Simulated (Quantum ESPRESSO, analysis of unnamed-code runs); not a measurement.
# MgF2 (P4_2/mnm), nudged elastic band: V_F hop (2.8 Å) (q = 0) (Quantum ESPRESSO), part 3 of 3

Aim: the barrier of one jump in MgF2 (P4_2/mnm) at charge 0: V_F hop (2.8 Å). The model is a cell of 72 host atoms with 1 F taken out; F is the atom that moves.

Quantum ESPRESSO 7.5; Quantum ESPRESSO plane-wave DFT, PBEsol, GBRV 1.5 PBEsol potentials; nudged elastic band between two relaxed defect structures.

So far: Set-up; Relaxation of the start point, charge 0; Relaxation of the end point, charge 0.

## (4) Nudged elastic band, charge 0

3 movable images are laid between the ends by interpolation. Each image feels the true force across the path and a spring force along it. The highest image is set to climb to the top of the path.

This step: Quantum ESPRESSO plane-wave DFT, PBEsol, GBRV 1.5 PBEsol potentials; nudged elastic band between two relaxed defect structures.

Contents of neb.in:

```
BEGIN
BEGIN_PATH_INPUT
&PATH
  restart_mode = 'from_scratch'
  string_method = 'neb'
  nstep_path = 45
  ds = 1.5
  opt_scheme = 'broyden'
  num_of_images = 5
  k_max = 0.3
  k_min = 0.2
  CI_scheme = 'auto'
  path_thr = 0.06
/
END_PATH_INPUT
BEGIN_ENGINE_INPUT
&CONTROL
  prefix = 'pwscf'
  outdir = './tmp'
  pseudo_dir = './pseudo'
  disk_io = 'low'
/
&SYSTEM
  ibrav = 0
  nat = 71
  ntyp = 2
  ecutwfc = 36
  ecutrho = 288
  nbnd = 289
  occupations = 'fixed'
  nspin = 2
  starting_magnetization(1) = 0.05
  starting_magnetization(2) = 0.0714
  tot_magnetization = 1
  nosym = .true.
/
&ELECTRONS
  conv_thr = 7d-08
  electron_maxstep = 100
  mixing_beta = 0.3
/
ATOMIC_SPECIES
Mg    24.3050 mg_pbesol_v1.4.uspp.F.UPF
F     18.9984 f_pbesol_v1.4.uspp.F.UPF
CELL_PARAMETERS angstrom
   9.1949209707    0.0000000000    0.0000000000
   0.0000000000    9.1949209707    0.0000000000
   0.0000000000    0.0000000000    9.1306547926
BEGIN_POSITIONS
FIRST_IMAGE
ATOMIC_POSITIONS crystal
Mg     0.2495303181    0.2495646960    0.1665656284
Mg    -0.0003081952   -0.0000038884    0.0000940967
F      0.3483662546    0.3480813755    0.0000049859
F      0.4016315426    0.0985059137    0.1667485516
F      0.1511616840    0.1513179178   -0.0000513006
F      0.0982876677    0.4013526693    0.1667029636
Mg     0.2497670736    0.2501187223    0.5000171669
Mg    -0.0000857413   -0.0001752219    0.3334329810
F      0.3483376036    0.3484080707    0.3333783539
F      0.4014602290    0.0987418277    0.5002909262
F      0.1513524944    0.1513393361    0.3333063860
F      0.0976383175    0.4010335557    0.5001723481
Mg     0.2496295172    0.2498818792    0.8333588550
Mg     0.0000199940    0.0002143796    0.6667794338
F      0.3476824744    0.3494701968    0.6666173419
F      0.4013691963    0.0984043877    0.8332493489
F      0.1515780960    0.1516040817    0.6667091178
F      0.0980732465    0.4013877060    0.8333988182
Mg     0.2501181205    0.7499976885    0.1667092355
Mg    -0.0001827946    0.5001063051    0.0001228526
F      0.3485662551    0.8485405107    0.0002469140
F      0.4010374777    0.5981342575    0.1656461029
F      0.1509330510    0.6518082458    0.0002941814
F      0.0985313240    0.9013883045    0.1667554761
Mg     0.2502475976    0.7499551752    0.5002439586
Mg     0.0000288900    0.4999104384    0.3335369259
F      0.3486735227    0.8484559389    0.3339888497
F      0.1521391954    0.6510383382    0.3338977181
F      0.0986203830    0.9016385878    0.5001608016
Mg     0.2498498106    0.7501052623    0.8337651012
Mg    -0.0000840144    0.5000700011    0.6666585307
F      0.3494825442    0.8477262504    0.6664159183
F      0.4010342305    0.5984723180    0.8352837068
F      0.1515686606    0.6516809560    0.6666743429
F      0.0986621675    0.9018351613    0.8334955114
Mg     0.7503490931    0.2499240790    0.1667178010
Mg     0.5001286724   -0.0000233510    0.0001625491
F      0.8483630153    0.3486487623   -0.0000160388
F      0.9015628451    0.0986548748    0.1668693658
F      0.6516251001    0.1514890212    0.0001457972
F      0.5986912533    0.4011258369    0.1662655127
Mg     0.7495174552    0.2503106156    0.5001075010
Mg     0.5001634028    0.0002285884    0.3333995711
F      0.8479776936    0.3489233049    0.3338384102
F      0.9014716461    0.0986911141    0.5000912071
F      0.6515205697    0.1519261863    0.3334476525
F      0.5953383871    0.4030251859    0.5003018352
Mg     0.7499348931    0.2500658030    0.8335081466
Mg     0.5002600569    0.0000353829    0.6668919851
F      0.8474313866    0.3493987811    0.6664807521
F      0.9015048834    0.0989343442    0.8333033102
F      0.6516369364    0.1517154455    0.6667507625
F      0.5979414883    0.4009094841    0.8334821723
Mg     0.7498457986    0.7496532438    0.1668112702
Mg     0.5000026787    0.4995347995    0.0000909188
F      0.8483269192    0.8485530840    0.0004998549
F      0.9015544709    0.5984717937    0.1670511970
F      0.6519475775    0.6506909728   -0.0000277424
F      0.5982995714    0.9010778166    0.1668749732
Mg     0.7498619551    0.7504294589    0.5002069955
Mg     0.4998822167    0.4994537986    0.3317522712
F      0.8482898119    0.8485410229    0.3333266993
F      0.9019643998    0.5991859289    0.5000830596
F      0.6510337927    0.6512110131    0.3338885832
F      0.5994875026    0.9026463673    0.4998945366
Mg     0.7501896359    0.7502379912    0.8337852234
Mg     0.4996246023    0.5002374855    0.6685514323
F      0.8487540022    0.8485134205    0.6668253835
F      0.9014517742    0.5986413345    0.8332901578
F      0.6504108089    0.6521085555    0.6670002757
F      0.5989351233    0.9019339677    0.8338346566
INTERMEDIATE_IMAGE
ATOMIC_POSITIONS crystal
Mg     0.2495994693    0.2496367102    0.1665650678
Mg    -0.0001849744    0.0000203380    0.0001283388
[... 69 atom lines left out ...]
INTERMEDIATE_IMAGE
ATOMIC_POSITIONS crystal
Mg     0.2496633714    0.2497027764    0.1665652925
Mg    -0.0000654444    0.0000495105    0.0001662305
[... 69 atom lines left out ...]
INTERMEDIATE_IMAGE
ATOMIC_POSITIONS crystal
Mg     0.2497310166    0.2497713363    0.1665604080
Mg     0.0000811314    0.0000838060    0.0002087116
[... 69 atom lines left out ...]
LAST_IMAGE
ATOMIC_POSITIONS crystal
Mg     0.2498069927    0.2498505514    0.1665615858
Mg     0.0002055761    0.0001241177    0.0002593191
[... 12 atom lines left out ...]
F      0.3481903690    0.3489835584    0.6666565617
[... 9 atom lines left out ...]
Mg     0.2499049367    0.7503446411    0.5001522612
[... 6 atom lines left out ...]
F      0.3480270117    0.8488198968    0.6671055744
F      0.4019801189    0.5988281121    0.8330486429
[... 13 atom lines left out ...]
F      0.5984602591    0.4020158088    0.5002623474
[... 5 atom lines left out ...]
F      0.5988103691    0.4020436591    0.8327437368
[... 6 atom lines left out ...]
Mg     0.7498650911    0.7501940060    0.4984106174
Mg     0.4997586566    0.4998990286    0.3330114141
[... 2 atom lines left out ...]
F      0.6508210172    0.6515385956    0.3322081808
F      0.5983830494    0.9011933589    0.5002238378
[... 1 atom line left out ...]
Mg     0.4999402228    0.5004749278    0.6665210732
[... 2 atom lines left out ...]
F      0.4015053970    0.5989065413    0.5003369233
F      0.5985448279    0.9012030661    0.8333803652
END_POSITIONS
K_POINTS gamma
END_ENGINE_INPUT
END
```

Started as:

```sh
> OMP_NUM_THREADS=1 mpirun -n 4 neb.x -ni 2 -inp neb.in > neb.out
```

The program printed:

```text
[shortened: banners, details of potentials and solvers, and blank lines are left out]
[banner, memory and clock lines left out]
     path-images division:  nimage    =       2
     initial path length           =  5.3237 bohr
     initial inter-image distance  =  1.3309 bohr
     string_method                 =    neb
     restart_mode                  =    from_scratch
     opt_scheme                    =    broyden
     num_of_images                 =    5
     nstep_path                    =    45
     CI_scheme                     =    auto
     first_last_opt                =    F
     use_freezing                  =    F
     ds                            =    1.5000 a.u.
     k_max                         =    0.3000 a.u.
     k_min                         =    0.2000 a.u.
     path_thr                      =    0.0600 eV / A
     ------------------------------ iteration   1 ------------------------------
     Message from routine setup:
     the system is metallic, specify occupations
     Message from routine setup:
     the system is metallic, specify occupations
     Message from routine setup:
     the system is metallic, specify occupations
     activation energy (->) =   2.154566 eV
     activation energy (<-) =   2.154374 eV
     image        energy (eV)        error (eV/A)        frozen
         1     -72023.3340192            0.028314            T
         2     -72022.1426565            3.279746            F
         3     -72021.1794535            4.152924            F
         4     -72022.2342933            3.538034            F
         5     -72023.3338271            0.027936            T
     climbing image =  3
     path length          =  5.324 bohr
     inter-image distance =  1.331 bohr
     ------------------------------ iteration   2 ------------------------------
     Message from routine setup:
     the system is metallic, specify occupations
     Message from routine setup:
     the system is metallic, specify occupations
     activation energy (->) =   1.743284 eV
     activation energy (<-) =   1.743092 eV
     image        energy (eV)        error (eV/A)        frozen
         1     -72023.3340192            0.028314            T
         2     -72022.4246765            0.856783            F
         3     -72021.5907351            0.751201            F
         4     -72022.4804603            1.212611            F
         5     -72023.3338271            0.027936            T
     climbing image =  3
     path length          =  5.443 bohr
[...]
------------------------------ iteration   3 ------------------------------
     Message from routine setup:
     the system is metallic, specify occupations
     Message from routine setup:
     the system is metallic, specify occupations
     activation energy (->) =   1.647108 eV
     activation energy (<-) =   1.646916 eV
     image        energy (eV)        error (eV/A)        frozen
         1     -72023.3340192            0.028314            T
         2     -72022.4550865            0.560124            F
         3     -72021.6869116            0.512210            F
         4     -72022.5094633            0.731877            F
         5     -72023.3338271            0.027936            T
     climbing image =  3
     path length          =  5.459 bohr
[...]
------------------------------ iteration   4 ------------------------------
     Message from routine setup:
     the system is metallic, specify occupations
     Message from routine setup:
     the system is metallic, specify occupations
     activation energy (->) =   1.543988 eV
     activation energy (<-) =   1.543795 eV
     image        energy (eV)        error (eV/A)        frozen
         1     -72023.3340192            0.028314            T
         2     -72022.4906983            0.262093            F
         3     -72021.7900317            0.255437            F
         4     -72022.5536045            0.332509            F
         5     -72023.3338271            0.027936            T
     climbing image =  3
     path length          =  5.559 bohr
[...]
------------------------------ iteration   5 ------------------------------
     Message from routine setup:
     the system is metallic, specify occupations
     Message from routine setup:
     the system is metallic, specify occupations
     activation energy (->) =   1.516082 eV
     activation energy (<-) =   1.515890 eV
     image        energy (eV)        error (eV/A)        frozen
         1     -72023.3340192            0.028314            T
         2     -72022.5172138            0.210539            F
         3     -72021.8179371            0.230056            F
         4     -72022.5907321            0.201562            F
         5     -72023.3338271            0.027936            T
     climbing image =  3
     path length          =  5.601 bohr
[...]
------------------------------ iteration   6 ------------------------------
     Message from routine setup:
     the system is metallic, specify occupations
     Message from routine setup:
     the system is metallic, specify occupations
     activation energy (->) =   1.469126 eV
     activation energy (<-) =   1.468934 eV
     image        energy (eV)        error (eV/A)        frozen
         1     -72023.3340192            0.028314            T
         2     -72022.5578512            0.141353            F
         3     -72021.8648933            0.136606            F
         4     -72022.6558599            0.113189            F
         5     -72023.3338271            0.027936            T
     climbing image =  3
     path length          =  5.710 bohr
[...]
------------------------------ iteration   7 ------------------------------
     Message from routine setup:
     the system is metallic, specify occupations
     Message from routine setup:
     the system is metallic, specify occupations
     activation energy (->) =   1.450814 eV
     activation energy (<-) =   1.450622 eV
     image        energy (eV)        error (eV/A)        frozen
         1     -72023.3340192            0.028314            T
         2     -72022.5640716            0.109525            F
         3     -72021.8832050            0.128884            F
         4     -72022.6759242            0.103070            F
         5     -72023.3338271            0.027936            T
     climbing image =  3
     path length          =  5.779 bohr
[...]
------------------------------ iteration   8 ------------------------------
     Message from routine setup:
     the system is metallic, specify occupations
     Message from routine setup:
     the system is metallic, specify occupations
     activation energy (->) =   1.444447 eV
     activation energy (<-) =   1.444255 eV
     image        energy (eV)        error (eV/A)        frozen
         1     -72023.3340192            0.028314            T
         2     -72022.5621544            0.059307            F
         3     -72021.8895719            0.087020            F
         4     -72022.6787520            0.079665            F
         5     -72023.3338271            0.027936            T
     climbing image =  3
     path length          =  5.791 bohr
[...]
------------------------------ iteration   9 ------------------------------
     Message from routine setup:
     the system is metallic, specify occupations
     Message from routine setup:
     the system is metallic, specify occupations
     activation energy (->) =   1.438130 eV
     activation energy (<-) =   1.437938 eV
     image        energy (eV)        error (eV/A)        frozen
         1     -72023.3340192            0.028314            T
         2     -72022.5265902            0.382908            F
         3     -72021.8958890            0.150632            F
         4     -72022.6760507            0.266929            F
         5     -72023.3338271            0.027936            T
     climbing image =  3
     path length          =  6.053 bohr
[...]
------------------------------ iteration  10 ------------------------------
     Message from routine setup:
     the system is metallic, specify occupations
     Message from routine setup:
     the system is metallic, specify occupations
     activation energy (->) =   1.425335 eV
     activation energy (<-) =   1.425143 eV
     image        energy (eV)        error (eV/A)        frozen
         1     -72023.3340192            0.028314            T
         2     -72022.5585567            0.105837            F
         3     -72021.9086846            0.047517            F
         4     -72022.6963661            0.052910            F
         5     -72023.3338271            0.027936            T
     climbing image =  3
     path length          =  5.926 bohr
[...]
------------------------------ iteration  11 ------------------------------
     Message from routine setup:
     the system is metallic, specify occupations
     Message from routine setup:
     the system is metallic, specify occupations
     activation energy (->) =   1.424189 eV
     activation energy (<-) =   1.423997 eV
     image        energy (eV)        error (eV/A)        frozen
         1     -72023.3340192            0.028314            T
         2     -72022.5622564            0.064400            F
         3     -72021.9098306            0.043831            F
         4     -72022.6981314            0.060171            F
         5     -72023.3338271            0.027936            T
     climbing image =  3
     path length          =  5.924 bohr
[...]
------------------------------ iteration  12 ------------------------------
     Message from routine setup:
     the system is metallic, specify occupations
     Message from routine setup:
     the system is metallic, specify occupations
     activation energy (->) =   1.418991 eV
     activation energy (<-) =   1.418799 eV
     image        energy (eV)        error (eV/A)        frozen
         1     -72023.3340192            0.028314            T
         2     -72022.5751824            0.052622            F
         3     -72021.9150285            0.038670            F
         4     -72022.7005616            0.046876            F
         5     -72023.3338271            0.027936            T
     climbing image =  3
     path length          =  5.934 bohr
     inter-image distance =  1.483 bohr
     neb: convergence achieved in  12 iterations
```

Hardware: 4 MPI ranks of Arm Neoverse V1, shared host.

The path, image by image:

```tsv
image	path (Å)	energy (eV)	F70: x, y, z (Å)
0	0.000	0.0000	5.980, 5.996, 6.090
1	0.861	0.7588	5.404, 6.090, 5.574
2	1.572	1.4190	4.908, 6.017, 5.119
3	2.279	0.6335	4.330, 5.870, 4.809
4	3.140	0.0002	3.692, 5.507, 4.568
```

Read from the output:

| Property | Result |
| --- | --- |
| barrier forward | 1.419 eV |
| barrier backward | 1.419 eV |
| end less start | 1.92e-4 eV |
| hop length | 2.792 Å |

The band met its tolerance of 0.06 eV/Å after 12 iterations, with image 2 on top (the start counts as 0). F70, which moves farthest between the ends, has 3 Mg at 1.97 to 1.99 Å nearest at the start and 2 Mg at 1.90 to 2.11 Å at the top.

## (5) What came out

```yaml
barrier_forward: 1.42 eV
barrier_backward: 1.42 eV
end_less_start: 0.00 eV
hop_length: 2.79 Å
band_iterations_as_the_log_counts_them: 12
```

**Reading.** The top of the band lies 1.42 eV above the start and 1.42 eV above the end, which are alike in energy and neighbours. No record shows where the unpaired electron stands at the top, which bears on this barrier. With an assumed prefactor of 1e13 per second it gives one hop a second along this one path at about 550 K; whether such hops link up through the crystal wasn't checked. The order of the top as a saddle was not checked for all atoms, so a bent path could be lower. Limits: sampling at the zone centre alone can move energies of charged and open-shell states by tenths of an eV or more in cells of this size; PBEsol makes the gap too small and tends to spread out bound carriers. The cutoff of 36 Ry is under the 40 Ry advised for these potentials.

[Logs are printed without paths, hosts, clocks, repeated set-up lines and the standing remarks that a program may print on its own settings, such as how far it seeks lower states.]

[Hosts, paths, dates, database ids (printed as entryN), source tags and the programs' standing remarks are cut or masked in the printed files.]
